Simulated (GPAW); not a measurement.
Two runs on Mg2Si (Fm-3m).

```cif
data_structure
_symmetry_space_group_name_H-M 'P 1'
_symmetry_Int_Tables_number 1
_cell_length_a 4.4901
_cell_length_b 4.4901
_cell_length_c 4.4901
_cell_angle_alpha 60.000
_cell_angle_beta 60.000
_cell_angle_gamma 60.000
_cell_volume 64.01
loop_
_atom_site_label
_atom_site_type_symbol
_atom_site_fract_x
_atom_site_fract_y
_atom_site_fract_z
_atom_site_occupancy
Mg1 Mg 0.25000 0.25000 0.25000 1
Mg2 Mg 0.75000 0.75000 0.75000 1
Si3 Si 0.00000 0.00000 0.00000 1
```

The cell and positions come from the Crystallography Open Database and are kept as given unless a step says otherwise.

The first (GPAW, G0W0 on PBE, PAW, 4×4×4 mesh, 267 bands, screening to 150 eV, Godby-Needs plasmon pole) moved the gap on the mesh from 0.20 eV to 0.60 eV.

**Question.** What gap does the second give (GPAW, G0W0 with rALDA vertex on PBE, PAW, 4×4×4 mesh, 124 bands, screening to 90 eV, Godby-Needs plasmon pole)?

0.59 eV, that is −0.01 eV from the first. 

These stock PAW sets were not made for GW.

In the G0W0 with rALDA vertex run levels were corrected at 2 k points alone, so a gap called «on the mesh» is the least over those, and an edge elsewhere would be missed.

Wall times in the study that this comes from, which may hold more runs than are used here (GPAW, PBE, Mg2Si, 3 atoms, k-mesh 4×4×4, cutoff 450 eV), all on 8 MPI ranks of Intel Xeon Platinum 8259CL at 2.50GHz (Skylake/Cascade Lake), shared host:

| run | bands | screening cutoff | frequencies | wall time |
| --- | --- | --- | --- | --- |
| states at fixed density | 277 | – | – | 8.8 s |
| GW | 267 | 150 eV | plasmon pole | 9.3 min |
| GW | 124 | 90 eV | plasmon pole | 1.7 min |

Each time is that of one step. Some steps read the files of earlier runs, which need not all be listed here.

[Paths, hosts, dates, memory and timing lines, banners, echoed tables and standing remarks are left out of the program output.]

[Logs are printed without paths, hosts, clocks, repeated set-up lines and the standing remarks that a program may print on its own settings, such as how far it seeks lower states.]

[Runs of the session that timed out or met a known fault of the program may be left out.]

[Hosts, paths, dates, database ids (printed as entryN), source tags and the programs' standing remarks are cut or masked in the printed files.]
